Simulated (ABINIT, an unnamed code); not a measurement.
## A GW chain in ABINIT: PtSeS (P3m1)

How does a plane-wave GW calculation on PtSeS (P3m1) run from the first input to the gap?

Calculated with ABINIT 10.8.3; LDA and many-body steps on it, plane waves.

### Step 1. Starting point

The structure is trigonal, space group P3m1 (No. 156). Conventional cell: a = 3.682 Å, b = 3.682 Å, c = 5.426 Å, α = 90.00°, β = 90.00°, γ = 120.00°. Nearest to Pt lie 3 S at 2.44 Å and 3 Se at 2.51 Å. Nearest to Se lie 3 Pt at 2.51 Å. S has 3 Pt at 2.44 Å nearest. Farther neighbours and most contacts between anions are not listed.

As a file:

```cif
data_structure
_symmetry_space_group_name_H-M 'P3m1'
_symmetry_Int_Tables_number 156
_cell_length_a 3.6825
_cell_length_b 3.6825
_cell_length_c 5.4264
_cell_angle_alpha 90.000
_cell_angle_beta 90.000
_cell_angle_gamma 120.000
_cell_volume 63.73
loop_
_atom_site_label
_atom_site_type_symbol
_atom_site_symmetry_multiplicity
_atom_site_Wyckoff_symbol
_atom_site_fract_x
_atom_site_fract_y
_atom_site_fract_z
_atom_site_occupancy
Pt1 Pt 1 b 0.33333 0.66667 0.00807 1
Se1 Se 1 a 0.00000 0.00000 0.76167 1
S1 S 1 c 0.66667 0.33333 0.23026 1
```

The cell and positions are those that the Materials Project relaxed with its own functionals (PBE, PBE+U or r2SCAN), kept fixed. Spin-orbit coupling is left out unless a step names it.

### Step 2. Ground state

This step: ABINIT 10.8.3; DFT, LDA, plane waves, norm-conserving pseudopotentials.

The ground-state density comes first.

run.abi

```
acell 3*1.0 Angstrom
rprim 
  3.682483399834 -0.000000000008 0.000000000000
  -1.841241699910 3.189124173275 0.000000000000
  0.000000000000 0.000000000000 5.426380000000
ntypat 3
znucl 78 34 16
natom 3
typat 1 2 3
xred 
  0.333333333333 0.666666666667 0.008069000000
  -0.000000000000 0.000000000000 0.761670000000
  0.666666666667 0.333333333333 0.230261000000
pp_dirpath "pseudos"
pseudos "Pt.upf, Se.upf, S.upf"
ecut 39
ngkpt 6 6 4
nshiftk 1
shiftk 0 0 0
kptopt 1
chksymbreak 0
nband 25
occopt 1
tolvrs 1e-10
nstep 60
prtwf 0
optforces 0
optstress 0
indata_prefix "in"
outdata_prefix "out"
tmpdata_prefix "tmp"
```

On the command line:

```console
> OMP_NUM_THREADS=1 mpirun -n 4 abinit run.abi > log
```

Numbers of over 12 decimals in the logs are rounded to 6 here.

Output:

```text
.Version 10.8.3 of ABINIT. v10.8.2 released Aug 2026.

 Symmetries : space group P3 m 1 (#156); Bravais hP (primitive hexag.)
================================================================================
 Values of the parameters that define the memory need of the present run
     intxc =       0    ionmov =       0      iscf =       7    lmnmax =       8
     lnmax =       8     mgfft =      60  mpssoang =       4    mqgrid =    3001
     natom =       3  nloc_mem =       1    nspden =       1   nspinor =       1
    nsppol =       1      nsym =       6    n1xccc =    2501    ntypat =       3
    occopt =       1   xclevel =       1
-    mband =          25        mffmem =           1         mkmem =           6
       mpw =        5019          nfft =       96000          nkpt =          24
================================================================================
  Rough estimation (10% accuracy) of disk space for files :
================================================================================

--------------------------------------------------------------------------------
------------- Echo of variables that govern the present computation ------------
--------------------------------------------------------------------------------
 -outvars: echo values of preprocessed input variables --------
            acell      1.8897261259E+00  1.8897261259E+00  1.8897261259E+00 Bohr

      chksymbreak           0
             ecut      3.90000000E+01 Hartree
-          fftalg         312

              ixc       -1012
              kpt      0.00000000E+00  0.00000000E+00  0.00000000E+00
                       1.66666667E-01  0.00000000E+00  0.00000000E+00
                       3.33333333E-01  0.00000000E+00  0.00000000E+00
                       5.00000000E-01  0.00000000E+00  0.00000000E+00
                       1.66666667E-01  1.66666667E-01  0.00000000E+00
                       3.33333333E-01  1.66666667E-01  0.00000000E+00
                       3.33333333E-01  3.33333333E-01  0.00000000E+00
                       0.00000000E+00  0.00000000E+00  2.50000000E-01
                       1.66666667E-01  0.00000000E+00  2.50000000E-01
   [... 13 further rows ...]
                       3.33333333E-01  1.66666667E-01  5.00000000E-01
                       3.33333333E-01  3.33333333E-01  5.00000000E-01
         kptrlatt        6    0    0      0    6    0      0    0    4
          kptrlen      4.10174882E+01
P           mkmem           6
            natom           3
            nband          25
            ngfft          40      40      60
             nkpt          24
            nstep          60
             nsym           6
           ntypat           3
              occ      2.000000  2.000000  2.000000  2.000000  2.000000  2.000000
                       2.000000  2.000000  2.000000  2.000000  2.000000  2.000000
                       2.000000  2.000000  2.000000  2.000000  2.000000  2.000000
                       2.000000  2.000000  0.000000  0.000000  0.000000  0.000000
                       0.000000
        optforces           0
        optstress           0
            prtwf           0
            rprim      3.6824833998E+00 -8.0000000000E-12  0.0000000000E+00
[...]
spgroup         156

           tolvrs      1.00000000E-10

             xred      3.3333333333E-01  6.6666666667E-01  8.0690000000E-03
[...]
znucl       78.00000   34.00000   16.00000

================================================================================

 chkinp: Checking input parameters for consistency.

================================================================================
== DATASET  1 ==================================================================
-   mpi_nproc: 4, omp_nthreads: 1 (-1 if OMP is not activated)

--- !DatasetInfo
iteration_state: {dtset: 1, }
dimensions: {natom: 3, nkpt: 24, mband: 25, nsppol: 1, nspinor: 1, nspden: 1, mpw: 5019, }
cutoff_energies: {ecut:  39.0, pawecutdg:  -1.0, }
electrons: {nelect:   4.00000000E+01, charge:   0.00000000E+00, occopt:   1.00000000E+00, tsmear:   1.00000000E-02, }

 Real(R)+Recip(G) space primitive vectors, cartesian coordinates (Bohr,Bohr^-1):
 R(1)=  6.9588851  0.0000000  0.0000000  G(1)=  0.1437012  0.0829659  0.0000000
 R(2)= -3.4794425  6.0265713  0.0000000  G(2)=  0.0000000  0.1659318  0.0000000
 R(3)=  0.0000000  0.0000000 10.2543721  G(3)=  0.0000000  0.0000000  0.0975194
 Unit cell volume ucvol=  4.3005008E+02 bohr^3
 Angles (23,13,12)=  9.00000000E+01  9.00000000E+01  1.20000000E+02 degrees

 getcut: wavevector=  0.0000  0.0000  0.0000  ngfft=  40  40  60
         ecut(hartree)=     39.000   => boxcut(ratio)=   2.04467

--- Pseudopotential description ------------------------------------------------
- Pt Generated using ONCVPSP code by D. R. Hamann
- 78.00000  18.00000  180309                  znucl, zion, pspdat
12 -1012 3 -1 1340                            pspcod,pspxc,lmax,lloc,mmax
     nproj     2     2     2     2
  pspatm : epsatm=   26.53268550
         --- l  ekb(1:nproj) -->
[...]
pspatm: atomic psp has been read  and splines computed

- Se Generated using ONCVPSP code by D. R. Hamann
- 34.00000  16.00000  180309                  znucl, zion, pspdat
12 -1012 2 -1 1198                            pspcod,pspxc,lmax,lloc,mmax
     nproj     2     2     2     0
  pspatm : epsatm=   28.37707470
         --- l  ekb(1:nproj) -->
[...]
pspatm: atomic psp has been read  and splines computed

- S Generated using ONCVPSP code by D. R. Hamann
- 16.00000   6.00000  180309                  znucl, zion, pspdat
12 -1012 2 -1 1132                            pspcod,pspxc,lmax,lloc,mmax
     nproj     2     2     2     0
  pspatm : epsatm=    8.64647033
         --- l  ekb(1:nproj) -->
[...]
pspatm: atomic psp has been read  and splines computed

   2.54224922E+03                                ecore*ucvol(ha*bohr**3)
--------------------------------------------------------------------------------

_setup2: Arith. and geom. avg. npw (full set) are    5003.840    5003.828

================================================================================

--- !BeginCycle
iteration_state: {dtset: 1, }
solver: {iscf: 7, nstep: 60, nline: 4, wfoptalg: 0, }
tolerances: {tolvrs: 1.00E-10, }

     iter   Etot(hartree)      deltaE(h)  residm     vres2
 ETOT  1  -262.22817484598    -2.622E+02 1.786E+00 2.021E+03
 ETOT  2  -262.18039607949     4.778E-02 2.198E-02 6.055E+03
 ETOT  3  -262.94623759964    -7.658E-01 1.408E-02 1.847E+02
 ETOT  4  -262.95971359028    -1.348E-02 8.485E-03 6.886E+01
 ETOT  5  -262.96384824339    -4.135E-03 2.647E-03 2.962E+01
 ETOT  6  -262.96684530178    -2.997E-03 2.210E-03 5.643E-01
 ETOT  7  -262.96688285847    -3.756E-05 5.752E-04 3.488E-01
 ETOT  8  -262.96691578653    -3.293E-05 5.529E-04 3.430E-03
 ETOT  9  -262.96691607826    -2.917E-07 2.207E-04 1.054E-04
 ETOT 10  -262.96691609187    -1.361E-08 1.973E-04 6.160E-07
 ETOT 11  -262.96691609194    -6.747E-11 1.067E-04 1.902E-08
 ETOT 12  -262.96691609194     1.535E-12 1.683E-04 1.944E-09
 ETOT 13  -262.96691609194    -2.558E-12 6.801E-05 4.574E-10
 ETOT 14  -262.96691609193     3.467E-12 1.400E-04 2.989E-11

 At SCF step   14       vres2   =  2.99E-11 < tolvrs=  1.00E-10 =>converged.

--- !ResultsGS
iteration_state: {dtset: 1, }
comment   : Summary of ground state results
lattice_vectors:
- [  6.9588851,  -0.0000000,   0.0000000, ]
- [ -3.4794425,   6.0265713,   0.0000000, ]
- [  0.0000000,   0.0000000,  10.2543721, ]
lattice_lengths: [   6.95889,    6.95889,   10.25437, ]
lattice_angles: [ 90.000,  90.000, 120.000, ] # degrees, (23, 13, 12)
lattice_volume:   4.3005008E+02
convergence: {deltae:  3.467E-12, res2:  2.989E-11, residm:  1.400E-04, diffor:  0.000E+00, }
etotal    :  -2.62966916E+02
entropy   :   0.00000000E+00
fermie    :   2.31814300E-01
cartesian_stress_tensor: null
pressure_GPa: null
xred      :
- [  3.3333E-01,   6.6667E-01,   8.0690E-03, Pt]
- [ -3.3336E-13,   3.3325E-13,   7.6167E-01, Se]
- [  6.6667E-01,   3.3333E-01,   2.3026E-01,  S]
cartesian_forces: null
force_length_stats: {min: null, max: null, mean: null, }

 Integrated electronic density in atomic spheres:
 ------------------------------------------------
 Atom  Sphere_radius  Integrated_density
[...]
2        2.00000         13.18960866
    3        2.00000          3.81329373
================================================================================

 ----iterations are completed or convergence reached----

 Mean square residual over all n,k,spin=   34.063E-08; max=  14.004E-05
 reduced coordinates (array xred) for    3 atoms
       0.333333333333      0.666666666667      0.008069000000
      -0.000000000000      0.000000000000      0.761670000000
       0.666666666666      0.333333333334      0.230261000000
 rms dE/dt=  0.0000E+00; max dE/dt=  0.0000E+00; dE/dt below (all hartree)
    1       0.000000000000      0.000000000000      0.000000000000
    2       0.000000000000      0.000000000000      0.000000000000
    3       0.000000000000      0.000000000000      0.000000000000

 cartesian coordinates (angstrom) at end:
    1      2.83e-12     2.126083     0.043785
    2     -1.84e-12     1.06e-12     4.133111
    3      1.841242     1.063041     1.249484
 length scales=  1.889726125908  1.889726125908  1.889726125908 bohr
              =  1.000000000000  1.000000000000  1.000000000000 angstroms
 prteigrs : about to open file out_EIG
 Fermi (or HOMO) energy (hartree) =   0.23181   Average Vxc (hartree)=  -0.40611
 Eigenvalues (hartree) for nkpt=  24  k points:
 kpt#   1, nband= 25, wtk=  0.00694, kpt=  0.0000  0.0000  0.0000 (reduced coord)
  -3.42082   -1.73220   -1.73220   -1.72922   -1.54327   -1.54327   -1.54180   -1.54180
  -1.54132   -0.31349   -0.22533   -0.00156    0.01203    0.01203    0.10285    0.10285
   0.15595    0.20047    0.20047    0.23181    0.30452    0.30452    0.38458    0.39906
   0.51682
 prteigrs : prtvol=0 or 1, do not print more k-points.

--- !EnergyTerms
iteration_state     : {dtset: 1, }
comment             : Components of total free energy in Hartree
kinetic             :  1.19314398800373E+02
hartree             :  8.21514904414930E+01
xc                  : -5.06136105685332E+01
Ewald energy        : -1.41132284349374E+02
psp_core            :  5.91151900743538E+00
local_psp           : -2.37015003041681E+02
non_local_psp       : -4.15834263816477E+01
total_energy        : -2.62966916091934E+02
total_energy_eV     : -7.15569432369210E+03
band_energy         : -3.19387691893481E+01

== END DATASET(S) ==============================================================
================================================================================

 -outvars: echo values of variables after computation  --------
           etotal     -2.6296691609E+02
            nband          25
             nkpt          24
          spgroup         156
 [... the other variables as echoed above ...]

 Calculation completed.
```

Wall time 73 s (4 MPI ranks of Arm Neoverse N1, shared host); peak memory 0.36 GiB.

This step gave:

- total energy: -7155.6943 eV
- gap: 0.3864 eV
- k of the valence top: 0, 0, 0
- k of the conduction bottom: 0.3333, 0.3333, 0
- least direct gap: 1.142 eV

The gap is indirect, with the least direct gap 0.76 eV higher.

[end of part 1 of 3]

[Paths, hosts, dates, memory and timing lines, banners, echoed tables and standing remarks are left out of the program output.]

[Logs are printed without paths, hosts, clocks, repeated set-up lines and the standing remarks that a program may print on its own settings, such as how far it seeks lower states.]

[Runs of the session that timed out or met a known fault of the program may be left out.]

[Hosts, paths, dates, database ids (printed as entryN), source tags and the programs' standing remarks are cut or masked in the printed files.]

[G0W0 gaps are taken among the corrected bands and points alone; a level outside them can change the order at an edge.]

[Where the unnamed code stands beside ABINIT at settings called matched, ABINIT's density can come from a denser mesh and the files from another edition; pairs whose starting gaps differed by over 0.03 eV were left out, so agreement reads better than it is.]
